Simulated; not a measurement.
## From PBE to G0W0: GaP (F-43m)

Aim: the quasiparticle gap of GaP (F-43m), starting from PBE.

Program: an electronic-structure code. Level of theory: PBE, then G0W0 on it, plane waves, PAW. Results are calculated unless marked as measured.

**What was measured.**

- Gap 2.25 ± 0.04 eV: optical gap from Tauc plot (fundamental, indirect); spectroscopic ellipsometry, Tauc-Lorentz fit and Tauc plot; 300 K; film (GaP layer on Si reference sample) on Si (“Assessment of GaPSb/Si tandem material association properties for photoelectrochemical cells”, 2020, arxiv:2002.02774).

### 1. The starting structure

It takes space group F-43m (No. 216, cubic). Conventional cell: a = 5.451 Å, b = 5.451 Å, c = 5.451 Å, α = 90.00°, β = 90.00°, γ = 90.00°. Nearest to Ga lie 4 P at 2.36 Å. P has 4 Ga at 2.36 Å nearest. Farther neighbours are not listed.

Structure file:

```cif
data_structure
_symmetry_space_group_name_H-M 'P 1'
_symmetry_Int_Tables_number 1
_cell_length_a 3.8541
_cell_length_b 3.8541
_cell_length_c 3.8541
_cell_angle_alpha 60.000
_cell_angle_beta 60.000
_cell_angle_gamma 60.000
_cell_volume 40.48
loop_
_atom_site_label
_atom_site_type_symbol
_atom_site_fract_x
_atom_site_fract_y
_atom_site_fract_z
_atom_site_occupancy
Ga1 Ga 0.00000 0.00000 0.00000 1
P2 P 0.25000 0.25000 0.25000 1
```

The cell and positions come from the Crystallography Open Database and are kept as given unless a step says otherwise.

### 2. Bands along the symmetry lines

Levels along a band path and on the mesh show where this functional puts the band edges.

This step: DFT, PBE, plane waves, PAW; PAW set soft_1.

input.yaml reads:

```yaml
crystal:
  lattice:
    - [0.0, 2.72525, 2.72525]
    - [2.72525, 0.0, 2.72525]
    - [2.72525, 2.72525, 0.0]
  atoms:
    - { symbol: Ga, position: [0.0, 0.0, 0.0] }
    - { symbol: P, position: [0.25, 0.25, 0.25] }
kpoints:
  mp_grid: { grid: [8, 8, 8] }
  band_path:
    path:
      - [[0.0, 0.0, 0.0], [-0.5, -0.5, 0.0], [-0.375, -0.375, 0.25]]
      - [[-0.375, 0.0, 0.375], [0.0, 0.0, 0.0], [0.0, 0.0, 0.5], [-0.5, -0.25, 0.25], [-0.5, -0.5, 0.0]]
    npoints: 10
hamiltonian:
  xc: pbe
  pseudopotentials: { kind: paw, paw: { folder: soft_1 } }
scf:
  occupations: { method: fermi_dirac, width: 0.02 }
  n_extra_bands: 4
output:
  eigenvalues: true
  write_density: true
  write_potential: true
  elf: true
  volumetric_format: npy
```

The run is started by

```console
$ dft run input.yaml --threads 3 --pin off --max-ram 92160MiB --backend cuda --events-out ev --progress --plain --runs-dir out --devices 1 --max-vram 13GiB
```

Numbers of over 12 decimals in the logs are rounded to 6 here.

The log of the run:

```text
scf.n_extra_bands = 4 over 9 filled bands (N_el = 18.0): the run solves 13 bands
GPUs: using 1 of 1 available (devices: 1).
Engine: dft, x86_64-unknown-linux-gnu
Pseudopotentials: kind: paw
Pseudopotential: Ga, paw, valence charge 13, recommended cutoff 420 eV (normal), soft_1/Ga.paw
Pseudopotential: P, paw, valence charge 5, recommended cutoff 420 eV (normal), soft_1/P.paw
Functional definition: PBE
  parameter kappa = 0.804
  parameter beta = 0.066725
  exchange = pbe_x(kappa = kappa, mu = beta*pi^2/3)
  correlation = pbe_c(beta = beta)
device memory: the entry about to start is reckoned to put 0.7 GiB on a device that reports 50.2 GiB free (of which the cap on the GPU budget leaves the run 13.0 GiB)
GPU FFT provider: cuFFT
GPU libraries: cuBLAS 13.8.2, cuFFT 12.4.0, cuSOLVER 12.3.4
Crystal: 2 atoms, lattice volume = 40.481 Å³
Basis set: ecut = 420 eV, 749 PW (Γ)
Bands: 13, of which v1, the nominal top of the filled ones, is band 9 counted from 1 (8 counted from 0)
Symmetry: 24 space group operations
Space group: F-43m (ITA 216), of the structure as read, at distance tolerance 3.4e-5 Å
k-points: 29 of 512 (time reversal used)
Non-local potential: Ga, projectors of the file, l = 0: 2, l = 1: 2, l = 2: 3, l = 3: 1
Non-local potential: P, projectors of the file, l = 0: 2, l = 1: 2, l = 2: 1
PAW form: soft (Blöchl's): semilocal exchange-correlation on the pseudo side does not see the compensation charge
PAW one-centre angular grid: Ga, 590 points (default); XC on 64 Gauss nodes
PAW one-centre angular grid: P, 110 points (default); XC on 64 Gauss nodes
Initial density: superposition of atomic densities (chi_scale 0.1, normalization cell, long waves kept (reshape's long-wave potential 0.00 eV rms))
Initial wavefunctions: pseudopotential atomic-orbital guess
GPU buffer pool allocated for 19683 grid points (all kernels)
GPU transforms: local potential and band sums: pruned to the plane-wave sphere, on 25×25×25
Functional: x = pbe(κ = 0.804, μ = 0.219515), c = pbe(β = 0.066725)
SCF iter   1: F=—  HF=-4539.700740 eV  |F-HF|=—  |Δ(HF+E_count)|=         —  Δρ=4.64e-2  dr2=7.00e-1  ethr=3.10e-3  ⟨swp⟩=6.7  Hψ=2653  notcnv=0
preconditioner: auto → none  [insulator: Δε(μ)=1.933 eV  Ē_g=15.339 eV  σ=0.020 eV  W_gap=1.00  n_scr=14 (ndim 8)  ℏωp=24.8 eV  f_vac=0.000  D(μ)=0.00/eV (n_scr^D=0)  ε∞_Penn≈3.6]
SCF iter   2: F=—  HF=-4539.559728 eV  |F-HF|=—  |Δ(HF+E_count)|=   1.41e-1  Δρ=2.16e-2  dr2=1.02e-1  ethr=3.10e-3  ⟨swp⟩=2.2  Hψ=767  notcnv=0
SCF iter   3: F=—  HF=-4539.556349 eV  |F-HF|=—  |Δ(HF+E_count)|=   3.38e-3  Δρ=5.64e-3  dr2=1.21e-2  ethr=5.67e-4  ⟨swp⟩=3.0  Hψ=755  notcnv=0
SCF iter   4: F=—  HF=-4539.553265 eV  |F-HF|=—  |Δ(HF+E_count)|=   3.08e-3  Δρ=2.20e-3  dr2=7.89e-4  ethr=6.73e-5  ⟨swp⟩=2.9  Hψ=796  notcnv=0
SCF iter   5: F=—  HF=-4539.552864 eV  |F-HF|=—  |Δ(HF+E_count)|=   4.01e-4  Δρ=4.56e-4  dr2=3.50e-5  ethr=4.38e-6  ⟨swp⟩=2.0  Hψ=748  notcnv=0
SCF iter   6: F=—  HF=-4539.552902 eV  |F-HF|=—  |Δ(HF+E_count)|=   3.74e-5  Δρ=3.79e-5  dr2=2.84e-7  ethr=1.95e-7  ⟨swp⟩=2.6  Hψ=589  notcnv=0
SCF iter   7: F=-4539.552902 eV  HF=-4539.552902 eV  |F-HF|=1.76e-8  |Δ(HF+E_count)|=   1.20e-7  Δρ=5.39e-6  dr2=9.88e-9  ethr=5.56e-10  ⟨swp⟩=4.9  Hψ=1646  notcnv=0
SCF 1 converged in 7 iterations: F = -4539.552902 eV  dr2 = 9.88e-9
  greatest PAW one-centre occupation: 0.994 electrons in one spin orbital (limit 2), on the Ga atom at site 0 (counted from 0), in its partial waves of l = 2
device memory: the entry about to start is reckoned to put 0.8 GiB on a device that reports 54.2 GiB free (of which the cap on the GPU budget leaves the run 13.0 GiB)
NSCF: frozen V_eff on 62 k-points, pencils in batches of 32, up to order 60
SCF converged after 7 iterations
Free energy (F): -4539.552902 eV
Harris-Foulkes:  -4539.552902 eV  (|F-HF|=1.76e-8)
Internal energy: -4539.552902 eV  (E = F + TS)
E sigma→0 (E₀):  -4539.552902 eV
Fermi energy:    7.883344 eV
--- Per-component energies (eV) ---
  E_band       = -58.443389
  E_kinetic    = 180.861340
  E_local      = -1675.840471  (includes V_loc(G=0)·N_el)
  E_nonlocal   = -60.085904
  E_hartree    = 1014.787695
  E_xc         = -136.379682
  E_vxc        = -117.212462  (∫ρ·V_xc dr)
  E_paw        = -2550.250725  (= ΣΔE_a)
  E_vpaw       = -415.738672  (= ΣTr[D̂ρ^β])
  E_aug_tail   = -0.000212  (compensation charges beyond the density's cutoff)
  E_ewald      = -1312.644944
  E_smearing   = -0.000000  (= −TS)
  E_closure    = 0.000000  (closes the sum)
  Σ components = -4539.552902   (vs F -4539.552902, Δ=0.00e0)
--- Band table (eV; the first three rows and the last of 29) ---
  k-point 0: bands = [... 5 lower, -5.4190, 7.0725, 7.0725, 7.0725, 8.9020, 10.9587, 10.9587, 10.9587]
  k-point 1: bands = [... 5 lower, -5.2164, 5.4454, 6.8428, 6.8428, 9.5253, 11.3078, 11.3078, 11.5402]
  k-point 2: bands = [... 5 lower, -4.6425, 3.1988, 6.4100, 6.4100, 9.2310, 11.8134, 11.8134, 13.4203]
  k-point 28: bands = [... 5 lower, -2.3606, 0.5274, 3.4983, 3.6532, 11.7736, 11.9366, 13.1761, 13.2186]
```

The job ended after 13 s (1 × NVIDIA H100 80GB HBM3 (shared by 6 runs) with 3 threads of AMD EPYC 7R13 (Zen 3), shared host; peak memory 0.89 GiB).

Numbers from this step:

```yaml
filled_bands: 9
gap: 1.603 eV
valence_top_at: Γ
conduction_bottom_at: k = (-0.450, -0.450, 0.000)
least_direct_gap: 1.830 eV
```

Over mesh and path the gap is 1.603 eV, from k = Γ to k = (-0.450, -0.450, 0.000). The least direct gap found is 1.830 eV, at k = Γ. On the 8×8×8 mesh alone the same run gives 1.642 eV, so that mesh misses an edge of PBE: 1.642 − 1.603 = +0.039 eV.

The electronic bands at the labelled points (eV, zero at the top of the highest nominally filled band):

```csv
point,band 6,band 7,band 8,band 9,band 10,band 11,band 12,band 13
Γ,-12.49,0.00,0.00,0.00,1.83,3.89,3.89,3.89
halfway,-11.45,-3.67,-1.68,-1.68,2.18,3.72,6.74,6.74
X,-9.53,-6.75,-2.68,-2.68,1.65,1.82,10.58,10.58
halfway,-9.51,-6.70,-3.24,-2.57,1.85,2.75,9.52,9.67
U,-9.56,-6.54,-3.94,-2.25,2.19,4.80,8.23,8.26
jump to K,-9.56,-6.54,-3.94,-2.25,2.19,4.80,8.23,8.26
halfway,-11.35,-4.24,-2.45,-0.66,3.29,4.99,5.00,5.87
Γ,-12.49,0.00,0.00,0.00,1.83,3.89,3.89,3.89
halfway,-11.71,-3.87,-0.66,-0.66,2.16,4.74,4.74,6.35
L,-10.42,-6.63,-1.12,-1.12,1.67,4.72,4.72,8.28
halfway,-10.02,-6.42,-3.19,-1.93,3.46,4.30,6.45,7.91
W,-9.43,-6.54,-3.57,-3.42,4.70,4.86,6.10,6.15
halfway,-9.48,-6.66,-3.16,-3.09,2.77,2.94,8.49,8.58
X,-9.53,-6.75,-2.68,-2.68,1.65,1.82,10.58,10.58
```

The electronic bands as a text plot (rows in eV, shown from -8.0 to 3.9 only):

```
    3.6 |++++  +        +             ++              ++    +
    3.1 |       +            +++++++                 +       +
    2.6 |  ++++  +     +   ++       +     +         +         +
    2.2 | +    +  +++ + +++          +  ++ +++     +          ++
    1.7 |+      ++++++++              ++      +++++            ++
    1.2 |
    0.7 |
    0.2 |*                           ****
   -0.3 | **                     *****  ****
   -0.8 |   *                  **           ****
   -1.3 |  * **              **   ***    *      *****
   -1.8 |   *  **          **    *                 * **
   -2.3 |        ***    ***     * **      *         *  *
   -2.8 |    **     ****       *           *         *  *     ***
   -3.3 |              *         *                    ** *****
   -3.8 |      *        *** ***             *           ****
   -4.3 |       *          *    *
   -4.8 |                      *             *
   -5.3 |        *                            *
   -5.8 |         **         **
   -6.3 |                  **                  **    ****
   -6.8 |           *******                      ****    ********
   -7.3 |
   -7.8 |
         Γ           X  U|K            Γ         L        W     X
```

Valence density in the ac plane of a cell with a along [110], b along [-110] and c along [001] of the cube at fractional y = 0.000, with atoms of Ga and P within 0.2 Å of it. It is the smooth field of the valence electrons, not physical close to the nuclei.

Values in e/Å³, 8 rows by 16 columns, each cell a mean:
```
10  1  0  0  0  0  1  6 10  1  0  0  0  0  1  6
 0  0  1  1  0  1  0  0  0  0  1  1  0  1  0  0
 0  0  0  1  0  1  0  0  0  0  0  1  0  1  0  0
 0  0  0  0  0  0  0  0  0  0  0  0  0  0  0  0
 0  0  0  0  0  0  0  0  0  0  0  0  0  0  0  0
 0  0  0  0  0  0  0  0  0  0  0  0  0  0  0  0
 0  0  0  0  0  0  0  0  0  0  0  0  0  0  0  0
18  2  0  0  0  0  1 11 18  2  0  0  0  0  1 11
```
Columns run along a (7.7 Å), rows up along c (5.5 Å), edges of the conventional cell, whose origin can differ from the input's. Atoms in or near the plane, at fractional coordinates: Ga at (0.50, 0.00), Ga at (0.00, 0.00), P at (0.75, 0.75), P at (0.25, 0.75).

Electrostatic potential energy in the ac plane of a cell with a along [110], b along [-110] and c along [001] of the cube at fractional y = 0.000, with atoms of Ga and P within 0.2 Å of it. With pseudopotentials it is smooth inside the atoms' cores, unlike the true potential.

Values in eV, 8 rows by 16 columns, each cell a mean:
```
 21   3   2  -2  -5   2   0  16  21   3   2  -2  -5   2   0  16
  3   4 -10 -37 -39 -21   3   3   3   4 -10 -37 -39 -21   3   3
 10   8  -6 -31 -35 -16   6  10  10   8  -6 -31 -35 -16   6  10
 11  10   8   4   3   7  10  11  11  10   8   4   3   7  10  11
 11  11  11  10  10  11  11  11  11  11  11  10  10  11  11  11
 10  10  11  11  11  11  10  10  10  10  11  11  11  11  10  10
  2   3   8  10  10   9   5   2   2   3   8  10  10   9   5   2
 27   6   4   9  10   7   0  23  27   6   4   9  10   7   0  23
```
Columns run along a (7.7 Å; values clipped at the 3rd and 97th percentile), rows up along c (5.5 Å), edges of the conventional cell, whose origin can differ from the input's. Atoms in or near the plane, at fractional coordinates: Ga at (0.50, 0.00), Ga at (0.00, 0.00), P at (0.75, 0.75), P at (0.25, 0.75).

(Part 1 of 3 ends here.)

[Paths, hosts, dates, memory and timing lines, banners, echoed tables and standing remarks are left out of the program output.]

[Logs are printed without paths, hosts, clocks, repeated set-up lines and the standing remarks that a program may print on its own settings, such as how far it seeks lower states.]

[Runs of the session that timed out or met a known fault of the program may be left out.]

[Cells called generated may have been cut or substituted from an entry of the Crystallography Open Database or the Materials Project.]

[Hosts, paths, dates, database ids (printed as entryN), source tags and the programs' standing remarks are cut or masked in the printed files.]

[Where an RPA ε∞ is given, it is that of the G0W0 mesh and is not shown converged in it. Names of k-points follow the symmetry that the program found, which can be lower than the space group named. Band edges on a path are those of the sampled points; other points can move an edge, and change direct to indirect where valleys lie close.]

[Hybrid gaps are those of their k-mesh and are not shown converged in it.]
